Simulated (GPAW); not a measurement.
# Li: what the settings do to the optical spectrum, part 2 of 2

Settings are changed, step by step, from a base run on Li.

GPAW 26.7.0; DFT, PBE, plane-wave PAW (GPAW data sets), scalar-relativistic, RPA, optical limit.

So far. Step 7 (Tetrahedron sum): The conductivity's main peak above 1 eV goes from 4.87 to 4.79 eV and the centre of weight of the strongest loss peak goes from 7.21 to 7.07 eV, at about the same cost with the bands' step included (this step alone took 5.4 s, against 3.5 s).

## Step 9: Coarser mesh, 12×12×12

A change of the response mesh tests the sum over the zone.

This step: DFT, PBE, plane-wave PAW (GPAW data sets), scalar-relativistic, bands at fixed density (GPAW 26.7.0).

nscf.py reads:

```python
from ase.dft.bandgap import bandgap
from gpaw import GPAW, FermiDirac

calc = GPAW('gs.gpw').fixed_density(kpts={'size': (12, 12, 12), 'gamma': True}, nbands=21, convergence={'bands': 15},
                                    occupations=FermiDirac(0.05), txt='nscf.txt')
print('gap (eV)', bandgap(calc, output=None)[0])
print('direct gap (eV)', bandgap(calc, direct=True, output=None)[0])
print('top band over the Fermi level (eV)', min(calc.get_eigenvalues(kpt=k)[14] for k in range(len(calc.get_ibz_k_points()))) - calc.get_fermi_level())
calc.write('full.gpw', mode='all')
```

Command:

```
> OMP_NUM_THREADS=1 python nscf.py
```

Numbers of over 12 decimals in the logs are rounded to 6 here.

The log of the run:

```text
Diagonalizing LCAO Hamiltonian
Converting LCAO to pw mode
convergence criteria:
- Maximum integral of absolute [eigenst]ate change: 4e-08 eV^2 / valence electron
maximum number of iterations: 150

SCF iterations
|iter     |      energy | eigst |  dens |
|iter:   1||             | +4.21 |       |
|iter:   2||             | +2.33 |       |
|iter:   3||             | -0.53 |       |
[...]
|iter:   7||             | -6.47 |       |
|iter:   8||             | -7.27 |       |
|iter:   9||             | -7.84c|       |
SCF steps: 9
  __  _  _
 | _ |_)|_||  |
 |__||  | ||/\| - 26.7.0

Versions:
  Python: 3.12.14
  ASE:    3.29.0
  Numpy:  2.5.5
  Scipy:  1.18.1
  Libxc:  7.0.0

Input parameters:
  mode=PW(ecut=450.000000),
  convergence={'bands': 15},
  gpts=array([15, 15, 15]),
  kpts=MonkhorstPack(size=(12, 12, 12), gamma=True),
  maxiter=150,
  nbands=21,
  occupations=Occupations(name='fermi-dirac', width=0.05, fixmagmom=False),
  parallel={},
  xc=XC(name='PBE')

--- standard output ---
gap (eV) 0.0
direct gap (eV) 0.0
top band over the Fermi level (eV) 29.045333
```

Run time: 7.8 s. Hardware: 1 thread of Arm Neoverse V2, shared host; peak memory 0.13 GiB.

## Step 10: Dielectric function on the coarser mesh, 12×12×12

This step: DFT, PBE, plane-wave PAW (GPAW data sets), scalar-relativistic, RPA, optical limit (GPAW 26.7.0).

df.py reads:

```python
from gpaw.response.df import DielectricFunction

df = DielectricFunction('full.gpw', frequencies={'type': 'nonlinear', 'domega0': 0.03, 'omega2': 8},
                        ecut=50,
                        eta=0.1,
                        nbands=15,
                        rate=0.05,
                        txt='df.txt')
for direction in ['x']:
    df.get_dielectric_function(xc='RPA', direction=direction, filename=f'df_{direction}.csv')
```

Command:

```
> OMP_NUM_THREADS=1 python df.py
```

The log of the run:

```text
Using integrator: PointIntegrator
NonLinearFrequencyDescriptor(from 0.000 to 52.646 eV, 472 points)
Nonperiodic BCs:  [False False False]
Using integrator: PointIntegrator
NonLinearFrequencyDescriptor(from 0.000 to 52.646 eV, 472 points)
Nonperiodic BCs:  [False False False]
Using integrator: PointIntegrator

Calculating chi0 body with:
    Ground state adapter containing:
    Number of spins: 1
    Number of kpoints: 1728
    Number of irreducible kpoints: 72
    Number of completely occupied states: 0
    Number of partially occupied states: 1

[...]
Integral kind: spectral function wings

Calculating drude chi0 with:
    Number of frequency points:472
    Plasma frequency decay rate: 0.05 eV

    Ground state adapter containing:
    Number of spins: 1
    Number of kpoints: 1728
    Number of irreducible kpoints: 72
    Number of completely occupied states: 0
    Number of partially occupied states: 1

Symmetries of q_c:
    Direct symmetries (Uq -> q): 48
    Indirect symmetries (TUq -> q): 0
In total 48 allowed symmetries.

72 groups of equivalent kpoints. 95.833333% reduction.

Integral kind: intraband
Plasma frequency:
[[8.32+0.j 0.  -0.j 0.  -0.j]
 [0.  -0.j 8.32+0.j 0.  +0.j]
 [0.  -0.j 0.  +0.j 8.32+0.j]]
```

Elapsed: 1.7 s, on 1 thread; peak memory 0.13 GiB.

This step gave:

| Quantity | Value |
| --- | --- |
| centre of weight of the strongest loss peak in the window | 8.524 eV |

The sum runs over mesh points 0.21 Å⁻¹ apart with no interpolation, so peaks are partly noise of the mesh, and the Drude plasma energy, a sum over the Fermi surface, isn't converged.

The runs together. The Im ε by photon energy; read off at these points:

| photon energy (eV) | base run | dielectric function on the coarser mesh, 12×12×12 |
| --- | --- | --- |
| 0.5 | 35.4 | 54.5 |
| 1.0 | 4.48 | 6.90 |
| 1.5 | 1.33 | 2.05 |
| 2.0 | 0.570 | 0.873 |
| 2.5 | 0.305 | 0.459 |
| 3.0 | 0.226 | 0.312 |
| 3.5 | 0.472 | 0.233 |
| 4.0 | 1.12 | 0.612 |
| 4.5 | 0.496 | 1.03 |
| 5.0 | 0.765 | 0.231 |
| 5.5 | 0.562 | 0.707 |
| 6.0 | 0.276 | 0.310 |
| 6.5 | 0.382 | 0.237 |
| 7.0 | 0.204 | 0.341 |
| 7.5 | 0.282 | 0.411 |
| 8.0 | 0.215 | 0.126 |
| 8.5 | 0.238 | 0.109 |
| 9.0 | 0.161 | 0.345 |
| 9.5 | 0.212 | 0.298 |
| 10.0 | 0.129 | 0.0744 |
| 10.5 | 0.171 | 0.284 |
| 11.0 | 0.0979 | 0.171 |
| 11.5 | 0.158 | 0.0500 |
| 12.0 | 0.0996 | 0.175 |
| 12.5 | 0.140 | 0.127 |
| 13.0 | 0.0907 | 0.0505 |
| 13.5 | 0.113 | 0.0963 |
| 14.0 | 0.0861 | 0.0657 |
| 14.5 | 0.0656 | 0.0606 |
| 15.0 | 0.0673 | 0.0781 |
| 15.5 | 0.0414 | 0.0297 |
| 16.0 | 0.0373 | 0.0429 |
| 16.5 | 0.0382 | 0.0324 |
| 17.0 | 0.0270 | 0.0235 |
| 17.5 | 0.0216 | 0.0190 |
| 18.0 | 0.0182 | 0.0335 |
| 18.5 | 0.0211 | 0.0165 |
| 19.0 | 0.0250 | 0.0174 |
| 19.5 | 0.0227 | 0.0201 |

The centre of weight of the strongest loss peak goes from 7.21 to 8.52 eV, in 34 % of the base run's time with the bands' step included (this step alone took 1.7 s, against 3.5 s).

## Step 11: Cost and result

Missteps, static runs and runs along another axis are left out of this table.

Times include the step that made the bands; memory is that of the last step alone.

Times are for 1 thread of Arm Neoverse V2, shared host. The runs compared:

| no. | run | centre of weight of the strongest loss peak in the window (eV) | time | memory (GiB) |
| --- | --- | --- | --- | --- |
| 1 | dielectric function, RPA | 7.213 | 29 s | 0.14 |
| 2 | fewer bands | 7.225 | 28 s | 0.14 |
| 3 | tetrahedron sum | 7.075 | 30 s | 0.16 |
| 4 | ALDA kernel | 7.261 | 29 s | 0.16 |
| 5 | dielectric function on the coarser mesh, 12×12×12 (k not converged) | 8.524 | 9.6 s | 0.13 |

## Step 12: What came out

```yaml
main_peak_of_the_optical_conductivity_above_1_ev_first_axis: 4.87 eV
centre_of_weight_of_the_strongest_loss_peak_in_the_window_first_axis: 7.21 eV
```

The centre of weight of the loss peak, missteps apart, moves most in “dielectric function on the coarser mesh, 12×12×12” (+18 %) and “tetrahedron sum” (-2 %). It changes by under 1 % in “ALDA kernel” and “fewer bands”. The carriers' damping of 0.05 eV is typed, not computed; it shapes the response at the lowest energies. The sum runs over mesh points, so small or evenly spaced maxima can still be ripples of the mesh. GPAW's carrier term has the form −ωp²/(ω + i·rate)², which damps like twice the rate and fails at low energy, so the curves leave the lowest energies out.

[Machine, clock and banner lines and Python warnings are left out of the logs.]

[Logs are printed without paths, hosts, clocks, repeated set-up lines and the standing remarks that a program may print on its own settings, such as how far it seeks lower states.]

[Hosts, paths, dates, database ids (printed as entryN), source tags and the programs' standing remarks are cut or masked in the printed files.]
